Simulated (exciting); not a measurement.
## Se K-edge absorption of MgSe, all-electron BSE

Wanted: the near-edge spectrum and the bound core excitons at the Se K edge of MgSe.

Main program and level: exciting sodium; X-ray absorption, core-level Bethe-Salpeter equation, exchange and statically screened direct term, Tamm-Dancoff, all-electron LAPW+lo PBE.

The database entry behind the starting cell differs from later determinations by our own check (0.1 to 0.3 % short, probably kX units), so it need not match the best structure at ambient conditions.

### Step 1. The structure

It takes space group Fm-3m (No. 225, cubic). The conventional cell has a = 5.451 Å, b = 5.451 Å, c = 5.451 Å, α = 90.00°, β = 90.00°, γ = 90.00°. Nearest to Se lie 6 Mg at 2.73 Å. Nearest to Mg lie 6 Se at 2.73 Å. Farther neighbours and most contacts between anions are not listed.

As a file:

```xyz
2
Lattice="0.0000 2.7255 2.7255 2.7255 0.0000 2.7255 2.7255 2.7255 0.0000" Properties=species:S:1:pos:R:3 pbc="T T T"
Se    2.7255    2.7255    2.7255
Mg    0.0000    0.0000    0.0000
```

Differences between curves are given as r.m.s. difference over r.m.s. height.

### Step 2. The self-consistent potential

The species files are the program's own, with muffin-tin radii set in the input.

The input, input.xml:

```
<input>
  <title>MgSe</title>
  <structure speciespath="." autormt="false" epslat="1.0e-5">
    <crystal>
      <basevect>0.0000000000 5.1504485517 5.1504485517</basevect>
      <basevect>5.1504485517 0.0000000000 5.1504485517</basevect>
      <basevect>5.1504485517 5.1504485517 0.0000000000</basevect>
    </crystal>
    <species speciesfile="Se.xml" rmt="2.300">
      <atom coord="0.5000000000 0.5000000000 0.5000000000"/>
    </species>
    <species speciesfile="Mg.xml" rmt="2.300">
      <atom coord="0.0000000000 0.0000000000 0.0000000000"/>
    </species>
  </structure>
  <groundstate do="fromscratch" xctype="GGA_PBE" ngridk="4 4 4" rgkmax="7" gmaxvr="14" nempty="8" swidth="0.001" maxscl="100" epsengy="1e-5"/>
</input>
```

Started as:

```sh
$ OMP_NUM_THREADS=1 mpirun -n 2 exciting
```

Numbers of over 12 decimals in the logs are rounded to 6 here.

Log:

```text
EXCITING SODIUM started
********************************************************************************
* Ground-state run starting from atomic densities                              *
********************************************************************************
+ Starting initialization                                                      +
[... lattice and species ...]
 Spin treatment                             :    spin-unpolarised
 Number of Bravais lattice symmetries       :      48
[...]
+ Self-consistent loop stopped                                                 +
 STATE.OUT is written
********************************************************************************
* Groundstate module stopped                                                   *
********************************************************************************
 Total time spent (seconds)                 :        12.64
- CAUTION! Warnings have been written in file WARNING.OUT !                    -
| EXCITING SODIUM stopped                                                      =
[key lines of the parts left out:]
Total energy                               :     -2630.66777957
Fermi energy                               :         0.18556831
```

Run time: 14 s. Hardware: 2 MPI ranks of Arm Neoverse V2, shared host.

The warnings file holds hints only, no warning.

The mesh shows a gap of 1.80 eV. Core levels (Dirac, from the valence top):

```csv
atom,level,energy (eV)
Se,2s1/2,-1599.5
Se,2p1/2,-1434.1
Se,2p3/2,-1392.4
Se,3s1/2,-206.5
Se,3p1/2,-149.9
Se,3p3/2,-144.1
Mg,1s1/2,-1255.1
```

### Step 3. A richer basis for the empty states

Each species file gets more local orbitals, built from u and its energy derivative at 0.15 Ha and u at 0.9 Ha.

input.xml is that of step 2.

The input, SPECIES.xml, added lines:

```
<lo l="L">  <!-- L = 0, 1, 2 -->
  <wf matchingOrder="0" trialEnergy="0.1500" searchE="false"/>
  <wf matchingOrder="1" trialEnergy="0.1500" searchE="false"/>
  <wf matchingOrder="0" trialEnergy="0.9000" searchE="false"/>
</lo>
```

Started as:

```sh
$ OMP_NUM_THREADS=1 mpirun -n 2 exciting
```

Log:

```text
EXCITING SODIUM started
********************************************************************************
* Ground-state run starting from atomic densities                              *
********************************************************************************
+ Starting initialization                                                      +
[... lattice and species ...]
 Spin treatment                             :    spin-unpolarised
 Number of Bravais lattice symmetries       :      48
[...]
+ Self-consistent loop stopped                                                 +
 STATE.OUT is written
********************************************************************************
* Groundstate module stopped                                                   *
********************************************************************************
 Total time spent (seconds)                 :        11.32
- CAUTION! Warnings have been written in file WARNING.OUT !                    -
| EXCITING SODIUM stopped                                                      =
[key lines of the parts left out:]
Total energy                               :     -2630.66810383
Fermi energy                               :         0.18602347
```

The job ended after 12 s (2 MPI ranks).

Against the first ground state the total energy moves by -4 meV an atom and the gap by 0.00 eV.

### Step 4. Screening, kernels and BSE for Se atom 1

The absorber has 6 Mg at 2.73 Å (octahedral, site symmetry m-3m).

Changes to input.xml since step 3:

```diff
@@ -15,3 +15,20 @@
   </structure>
-  <groundstate do="fromscratch" xctype="GGA_PBE" ngridk="4 4 4" rgkmax="7" gmaxvr="14" nempty="8" swidth="0.001" maxscl="100" epsengy="1e-5"/>
+  <groundstate do="skip" xctype="GGA_PBE" ngridk="4 4 4" rgkmax="7" gmaxvr="14" nempty="8" swidth="0.001" maxscl="100" epsengy="1e-5"/>
+  <xs xstype="BSE" ngridk="5 5 5" ngridq="5 5 5" vkloff="0.097 0.273 0.493" rgkmax="7" nempty="21" gqmax="3" lmaxapwwf="5" lmaxemat="2" broad="0.04300" tevout="true">
+    <energywindow intv="458.769 460.386" points="439"/>
+    <screening screentype="full" nempty="38"/>
+    <BSE xas="true" xasspecies="1" xasatom="1" xasedge="K" bsetype="singlet" nstlxas="1 17"/>
+    <qpointset>
+      <qpoint>0 0 0</qpoint>
+    </qpointset>
+    <plan>
+      <doonly task="xsgeneigvec"/>
+      <doonly task="writepmatxs"/>
+      <doonly task="scrgeneigvec"/>
+      <doonly task="scrwritepmat"/>
+      <doonly task="screen"/>
+      <doonly task="scrcoulint"/>
+      <doonly task="exccoulint"/>
+    </plan>
+  </xs>
 </input>
```

The input, input.xml for the last start (plan only):

```
  <plan>
    <doonly task="bse"/>
  </plan>
```

Started as:

```sh
$ OMP_NUM_THREADS=1 mpirun -n 2 exciting
$ OMP_NUM_THREADS=2 exciting
```

Log:

```text
| EXCITING SODIUM started for task xsgeneigvec ( 301)                          =
One-shot GS runs for BSE calculations
One-shot GS runs for k+qmt/2 grids
Info(xsgeneigvec): Generating eigenvectors for Q-point      1
Info(xsgeneigvec): Generation of eigenvectors finished
| EXCITING SODIUM started for task writepmatxs ( 320)                          =
Info(writepmatxs): Momentum matrix elements finished
| EXCITING SODIUM started for task scrgeneigvec ( 401)                         =
One-shot GS runs for BSE calculations
One-shot GS runs for k+qmt/2 grids
[...]
Info(setup_bse_block): Setting up RR part of hamiltonian
Info(setup_bse_block): Singlet spin state
Info(bse): Diagonalizing RR Hamiltonian (TDA)
Info(bse): Invoking Lapack routine ZHEEVR
      4250 eigen solutions found in the interval:
         i1=       1 i2=    4250
Info(bse): Writing excition energies and oscillator strengths to text file.
Info(makespectrum_dist): Making spectrum using formula for coupling with time reversed AR basis.
Info(makespectrum_dist): Using formalism for vanishing momentum transfer.
Info(writederived): Writing quantities derived from the macroscopic dielectric function.
Info(bselauncher): Spectrum finished for iqmt=  1
Info(bselauncher): All done for BSE type singlet
```

It took 21 min on 2 MPI ranks.

Wall time by task: xsgeneigvec 3.5 s, writepmatxs 11 s, scrgeneigvec 3.3 s, scrwritepmat 1.8 s, screen 98 s, scrcoulint 7 min, exccoulint 11 min, bse 56 s.

The Se K spectrum of Se atom 1 (energy from the Kohn–Sham onset, core level to the lowest empty state found on the meshes used, 12495.75 eV; the ground-state mesh sets it, and the shifted mesh has its lowest transition 0.14 eV above it; Im ε scaled to the maximum of the singlet run; cut below the end of the band set):

```
E (eV)  Im ε
  -8.0  0.03
  -7.5  0.03
  -7.0  0.03
  -6.5  0.03
  -6.0  0.04
  -5.5  0.04
  -5.0  0.04
  -4.5  0.05
  -4.0  0.06
  -3.5  0.06
  -3.0  0.08
  -2.5  0.09
  -2.0  0.11
  -1.5  0.13
  -1.0  0.16
  -0.5  0.21
   0.0  0.29
   0.5  0.40
   1.0  0.53
   1.5  0.67
   2.0  0.79
   2.5  0.85
   3.0  0.89
   3.5  0.94
   4.0  0.98
   4.5  1.00
   5.0  1.00
   5.5  0.98
   6.0  0.93
   6.5  0.85
   7.0  0.77
   7.5  0.70
   8.0  0.66
   8.5  0.63
   9.0  0.60
   9.5  0.55
  10.0  0.50
  10.5  0.45
  11.0  0.42
  11.5  0.39
  12.0  0.38
  12.5  0.38
  13.0  0.40
  13.5  0.42
  14.0  0.44
  14.5  0.47
  15.0  0.50
  15.5  0.51
  16.0  0.50
  16.5  0.49
  17.0  0.47
  17.5  0.44
  18.0  0.40
  18.5  0.37
  19.0  0.33
```

Maxima (height): 4.7 eV (1.00) and 15.6 eV (0.51).

The Hamiltonian has 4250 rows. The lowest groups of eigenvalues and the brightest ones, on the scale above (the program counts from the shifted mesh's onset, 0.14 eV higher). Core spinors bring spin-forbidden partners, so dark means forbidden by spin or by symmetry, and the shifted mesh splits states that symmetry would keep together:

```
energy (eV)  states within 10 meV  relative strength
     -0.215                     2              0.016
      0.048                     2              0.032
      0.146                     2              0.040
      0.322                     2               0.16
      0.338                     2               0.06
      0.481                     2              0.044
      1.979                     4               0.80
      2.093                     4               1.00
      2.224                     4               0.70
      4.250                     4               0.67
      5.070                     4               0.57
      5.362                     4               0.58
      6.003                     4               0.65
```

### Step 5. Independent particles

Changes to input.xml since step 4:

```diff
@@ -19,3 +19,3 @@
     <screening screentype="full" nempty="38"/>
-    <BSE xas="true" xasspecies="1" xasatom="1" xasedge="K" bsetype="singlet" nstlxas="1 17"/>
+    <BSE xas="true" xasspecies="1" xasatom="1" xasedge="K" bsetype="IP" nstlxas="1 17"/>
     <qpointset>
@@ -24,9 +24,3 @@
     <plan>
-      <doonly task="xsgeneigvec"/>
-      <doonly task="writepmatxs"/>
-      <doonly task="scrgeneigvec"/>
-      <doonly task="scrwritepmat"/>
-      <doonly task="screen"/>
-      <doonly task="scrcoulint"/>
-      <doonly task="exccoulint"/>
+      <doonly task="bse"/>
     </plan>
```

Started as:

```sh
$ OMP_NUM_THREADS=2 exciting
```

Log:

```text
| EXCITING SODIUM started for task bse ( 445)                                  =
Info(bselauncher): Init time:    0.537853
Info(bselauncher): Setting up and diagonalizing BSE Hamiltonian.
Info(bselauncher): Using momentum transfer vectors from list :   1 to  1
Info(bselauncher): Distributing qmt-points over   1 processes.
Info(bselauncher): BSE type: IP
Info(bselauncher): Momentum transfer list index: iqmt=  1
Info(bselauncher): Momentum transfer: vqmtl=   0.000   0.000   0.000
Info(bse): Inspecting occupations...
Info(setranges_modxs): Number of non-reduced k-points:      125
[...]
highest unoccupied state:  30
  Opening gap with a scissor of:      0.000/H      0.000/eV
Info(select_transitions): Number of participating transitions:    4250
Info(bse): Selecting transitions...
Info(bse):bsegap (eV): 12495.892796
Info(bse): IP requested, nothing much to do
Info(bse): Writing excition energies and oscillator strengths to text file.
Info(makespectrum_dist): Making spectrum using formula for coupling with time reversed AR basis.
Info(makespectrum_dist): Using formalism for vanishing momentum transfer.
Info(writederived): Writing quantities derived from the macroscopic dielectric function.
Info(bselauncher): Spectrum finished for iqmt=  1
Info(bselauncher): All done for BSE type IP
```

Elapsed: 1.5 s, on 2 threads.

Maxima (height): 7.1 eV (0.83) and 17.7 eV (0.65). Against the singlet run the r.m.s. difference is 41 %. Moving the earlier curve by +2.6 eV leaves 20 %. The highest maximum lies at 7.1 eV (0.83), against 4.7 eV (1.00).

### Step 6. Exchange alone

Changes to input.xml since step 5:

```diff
@@ -19,3 +19,3 @@
     <screening screentype="full" nempty="38"/>
-    <BSE xas="true" xasspecies="1" xasatom="1" xasedge="K" bsetype="IP" nstlxas="1 17"/>
+    <BSE xas="true" xasspecies="1" xasatom="1" xasedge="K" bsetype="RPA" nstlxas="1 17"/>
     <qpointset>
```

Started as:

```sh
$ OMP_NUM_THREADS=2 exciting
```

Log:

```text
| EXCITING SODIUM started for task bse ( 445)                                  =
Info(bselauncher): Init time:    0.536994
Info(bselauncher): Setting up and diagonalizing BSE Hamiltonian.
Info(bselauncher): Using momentum transfer vectors from list :   1 to  1
Info(bselauncher): Distributing qmt-points over   1 processes.
Info(bselauncher): BSE type: RPA
Info(bselauncher): Momentum transfer list index: iqmt=  1
Info(bselauncher): Momentum transfer: vqmtl=   0.000   0.000   0.000
Info(bse): Inspecting occupations...
Info(setranges_modxs): Number of non-reduced k-points:      125
[...]
Info(setup_bse_block): Setting up RR part of hamiltonian
Info(setup_bse_block): Using RPA approximation
Info(bse): Diagonalizing RR Hamiltonian (TDA)
Info(bse): Invoking Lapack routine ZHEEVR
      4250 eigen solutions found in the interval:
         i1=       1 i2=    4250
Info(bse): Writing excition energies and oscillator strengths to text file.
Info(makespectrum_dist): Making spectrum using formula for coupling with time reversed AR basis.
Info(makespectrum_dist): Using formalism for vanishing momentum transfer.
Info(writederived): Writing quantities derived from the macroscopic dielectric function.
Info(bselauncher): Spectrum finished for iqmt=  1
Info(bselauncher): All done for BSE type RPA
```

Elapsed: 56 s, on 2 threads.

Maxima (height): 7.1 eV (0.83) and 17.7 eV (0.65). The spectrum is that of the independent-particle run within 1 %.

### Step 7. A changed run

In this try the input is made faulty on purpose, to show what that does.

Changes to input.xml since step 6:

```diff
@@ -16,6 +16,6 @@
   <groundstate do="skip" xctype="GGA_PBE" ngridk="4 4 4" rgkmax="7" gmaxvr="14" nempty="8" swidth="0.001" maxscl="100" epsengy="1e-5"/>
-  <xs xstype="BSE" ngridk="5 5 5" ngridq="5 5 5" vkloff="0.097 0.273 0.493" rgkmax="7" nempty="21" gqmax="3" lmaxapwwf="5" lmaxemat="2" broad="0.04300" tevout="true">
+  <xs xstype="BSE" ngridk="3 3 3" ngridq="3 3 3" vkloff="0 0 0" rgkmax="7" nempty="21" gqmax="3" lmaxapwwf="5" lmaxemat="2" broad="0.04300" tevout="true">
     <energywindow intv="458.769 460.386" points="439"/>
     <screening screentype="full" nempty="38"/>
-    <BSE xas="true" xasspecies="1" xasatom="1" xasedge="K" bsetype="RPA" nstlxas="1 17"/>
+    <BSE xas="true" xasspecies="1" xasatom="1" xasedge="K" bsetype="singlet" nstlxas="1 17"/>
     <qpointset>
@@ -24,3 +24,9 @@
     <plan>
-      <doonly task="bse"/>
+      <doonly task="xsgeneigvec"/>
+      <doonly task="writepmatxs"/>
+      <doonly task="scrgeneigvec"/>
+      <doonly task="scrwritepmat"/>
+      <doonly task="screen"/>
+      <doonly task="scrcoulint"/>
+      <doonly task="exccoulint"/>
     </plan>
```

The input, input.xml for the last start (plan only):

```
  <plan>
    <doonly task="bse"/>
  </plan>
```

Started as:

```sh
$ OMP_NUM_THREADS=1 mpirun -n 2 exciting
$ OMP_NUM_THREADS=2 exciting
```

Log:

```text
| EXCITING SODIUM started for task xsgeneigvec ( 301)                          =
One-shot GS runs for BSE calculations
One-shot GS runs for k+qmt/2 grids
Info(xsgeneigvec): Generating eigenvectors for Q-point      1
Info(xsgeneigvec): Generation of eigenvectors finished
| EXCITING SODIUM started for task writepmatxs ( 320)                          =
Info(writepmatxs): Momentum matrix elements finished
| EXCITING SODIUM started for task scrgeneigvec ( 401)                         =
One-shot GS runs for BSE calculations
One-shot GS runs for k+qmt/2 grids
[...]
Info(setup_bse_block): Setting up RR part of hamiltonian
Info(setup_bse_block): Singlet spin state
Info(bse): Diagonalizing RR Hamiltonian (TDA)
Info(bse): Invoking Lapack routine ZHEEVR
       918 eigen solutions found in the interval:
         i1=       1 i2=     918
Info(bse): Writing excition energies and oscillator strengths to text file.
Info(makespectrum_dist): Making spectrum using formula for coupling with time reversed AR basis.
Info(makespectrum_dist): Using formalism for vanishing momentum transfer.
Info(writederived): Writing quantities derived from the macroscopic dielectric function.
Info(bselauncher): Spectrum finished for iqmt=  1
Info(bselauncher): All done for BSE type singlet
```

The job ended after 3.2 min (2 MPI ranks).

The input has a fault: a coarse mesh through the zone centre samples only symmetric points. In all it changes the k mesh from 5×5×5 to 3×3×3 and mesh offset from shifted to 0 0 0. The spectrum differs from the singlet run by 41 % r.m.s. The highest maximum lies at 4.7 eV (1.66), against 4.7 eV (1.00). The first bright state moves from 0.32 to 4.48 eV. The lowest bare transition of this run lies at 0.81 eV, against 0.14. A coarse mesh samples few band energies, and it inflates the long-range part of the attraction. Symmetric points repeat the same band energies.

```csv
E (eV),first run,this run
-8.0,0.03,0.02
-7.0,0.03,0.03
-6.0,0.04,0.03
-5.0,0.04,0.04
-4.0,0.06,0.04
-3.0,0.08,0.06
-2.0,0.11,0.08
-1.0,0.16,0.11
0.0,0.29,0.17
1.0,0.53,0.27
2.0,0.79,0.38
3.0,0.89,0.61
4.0,0.98,1.25
5.0,1.00,1.61
6.0,0.93,1.21
7.0,0.77,0.78
8.0,0.66,0.54
9.0,0.60,0.39
10.0,0.50,0.26
11.0,0.42,0.24
12.0,0.38,0.31
13.0,0.40,0.38
14.0,0.44,0.52
15.0,0.50,0.84
16.0,0.50,0.89
17.0,0.47,0.56
18.0,0.40,0.29
19.0,0.33,0.17
```

### Step 8. The levels of theory side by side

| level | curve passes 0.15 (eV) | highest maximum (eV) | its height |
| --- | --- | --- | --- |
| IP | 0.7 | 7.1 | 0.83 |
| RPA | 0.7 | 7.1 | 0.83 |
| singlet | -1.1 | 4.7 | 1.00 |

```
E (eV)    IP   RPA  singlet
  -8.0  0.02  0.02     0.03
  -7.0  0.02  0.02     0.03
  -6.0  0.02  0.02     0.04
  -5.0  0.03  0.03     0.04
  -4.0  0.03  0.03     0.06
  -3.0  0.04  0.04     0.08
  -2.0  0.05  0.05     0.11
  -1.0  0.07  0.07     0.16
   0.0  0.11  0.11     0.29
   1.0  0.18  0.18     0.53
   2.0  0.29  0.29     0.79
   3.0  0.41  0.41     0.89
   4.0  0.50  0.50     0.98
   5.0  0.61  0.61     1.00
   6.0  0.74  0.74     0.93
   7.0  0.82  0.82     0.77
   8.0  0.78  0.78     0.66
   9.0  0.75  0.75     0.60
  10.0  0.71  0.71     0.50
  11.0  0.59  0.59     0.42
  12.0  0.49  0.49     0.38
  13.0  0.44  0.44     0.40
  14.0  0.45  0.45     0.44
  15.0  0.51  0.51     0.50
  16.0  0.58  0.58     0.50
  17.0  0.63  0.63     0.47
  18.0  0.64  0.64     0.40
  19.0  0.56  0.56     0.33
```

### Step 9. Outcome

| Property | Result |
| --- | --- |
| absorber and edge | Se K, atom 1 |
| surroundings | 6 Mg at 2.73 Å (octahedral, site symmetry m-3m) |
| first bright state | 0.32 eV from the Kohn–Sham onset, on this mesh |
| highest maximum | 4.7 eV |
| cost of the BSE run | 21 min on 2 MPI ranks of Arm Neoverse V2, shared host; the last task ran on as many threads |

**Reading.** Is a core exciton bound? Undecided on this mesh: the first bright state (over 5 % of the brightest) lies at 0.32 eV from the Kohn–Sham onset and at 0.18 eV from the lowest bare transition of its own mesh; weaker or dark states reach down to -0.22 eV. Exchange alone changes the independent-particle spectrum by 0.0 % r.m.s. With 125 k points the binding energies are rough. Exchange and the short-range direct term aren't converged in the kernel cutoff. The zero comes from the unshifted 4×4×4 ground-state mesh; it is exact only where the band minimum lies on that mesh. The Kohn–Sham onset, 12496 eV, is no photon energy (tabulated edge of the element: 12658 eV): the scale needs a rigid shift. Bands and screening come from semilocal DFT, whose small gap overscreens. Vibrations and energy-dependent lifetimes are left out. The structure is a published determination, not relaxed.

[Banner, clock and machine lines of the logs are left out without a mark of their own.]

[Logs are printed without paths, hosts, clocks, repeated set-up lines and the standing remarks that a program may print on its own settings, such as how far it seeks lower states.]

[Hosts, paths, dates, database ids (printed as entryN), source tags and the programs' standing remarks are cut or masked in the printed files.]
